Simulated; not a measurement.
Consider HfS3 (layers cut from the bulk crystal).

The cell holds 8 atoms: 6 S and 2 Hf. Cell: a = 4.992 Å, b = 3.539 Å, c = 34.800 Å, α = 90.0°, β = 90.0°, γ = 90.0°. It derives from HfS3. Vacuum lies along c.

```xyz
8
Lattice="4.9918 0.0000 0.0000 0.0000 3.5387 0.0000 0.0000 0.0000 34.8000" Properties=species:S:1:pos:R:3
S     2.3203    2.6540   14.4887
S     4.4126    2.6540   14.4890
Hf    3.3663    0.8847   16.0279
S     0.8705    0.8847   16.9180
S     3.3663    2.6540   17.8820
Hf    0.8705    2.6540   18.7721
S     4.8159    0.8847   20.3110
S     1.9165    0.8847   20.3113
```

The structure was relaxed with PBEsol-D3(BJ). At the settings of the band run the largest force is still 0.07 eV/Å. The runs that relaxed it are not among those shown. Spin-orbit coupling is left out unless a run names it.

Gaps computed with an electronic-structure code without a self-energy: PBEsol 0.85 eV, PBEsol+SOC 0.86 eV and HSE06 1.85 eV.

What gap should G0W0 on PBEsol give (4×4×1 mesh, 421 empty bands, screening to 45 eV, PAW set soft_1 files)?

About 1.93 eV: on its mesh the run moves the gap from 0.87 eV by +1.08 eV, and the mesh misses the edges by 0.02 eV. Among the scalar-relativistic levels given, HSE06 is nearest (−0.08 eV). Bands and cutoff are finite, so the gap is not at the basis limit. The miss can reach some tenths of an eV and take either sign; the mesh is an error of its own. The mesh in the plane is coarse for a sheet; gap and any exciton binding can still move on denser ones. The many-body steps are scalar-relativistic: spin-orbit coupling is not in them. The program marks a band-edge row as in doubt, so the gap is less sure than its digits.

Wall times in the study that this comes from, which may hold more runs than are used here (HfS3, 8 atoms, cutoff 420 eV), all on 4 threads of Intel Xeon 6975P-C (Granite Rapids), shared host:

| run | level | k-mesh | empty bands | screening cutoff | frequencies | wall time |
| --- | --- | --- | --- | --- | --- | --- |
| SCF and bands | PBEsol | 4×6×1 | – | – | – | 9.7 s |
| G0W0 | PBEsol | 4×4×1 | 421 | 45 eV | contour deformation | 2.1 min |
| SCF and bands | HSE06 | 2×4×1 | – | – | – | 2.8 min |
| SCF and bands | PBEsol, spin-orbit | 6×8×1 | – | – | – | 2.5 min |

[Paths, hosts, dates, memory and timing lines, banners, echoed tables and standing remarks are left out of the program output.]

[Logs are printed without paths, hosts, clocks, repeated set-up lines and the standing remarks that a program may print on its own settings, such as how far it seeks lower states.]

[Runs of the session that timed out or met a known fault of the program may be left out.]

[Cells called generated may have been cut or substituted from an entry of the Crystallography Open Database or the Materials Project.]

[Hosts, paths, dates, database ids (printed as entryN), source tags and the programs' standing remarks are cut or masked in the printed files.]
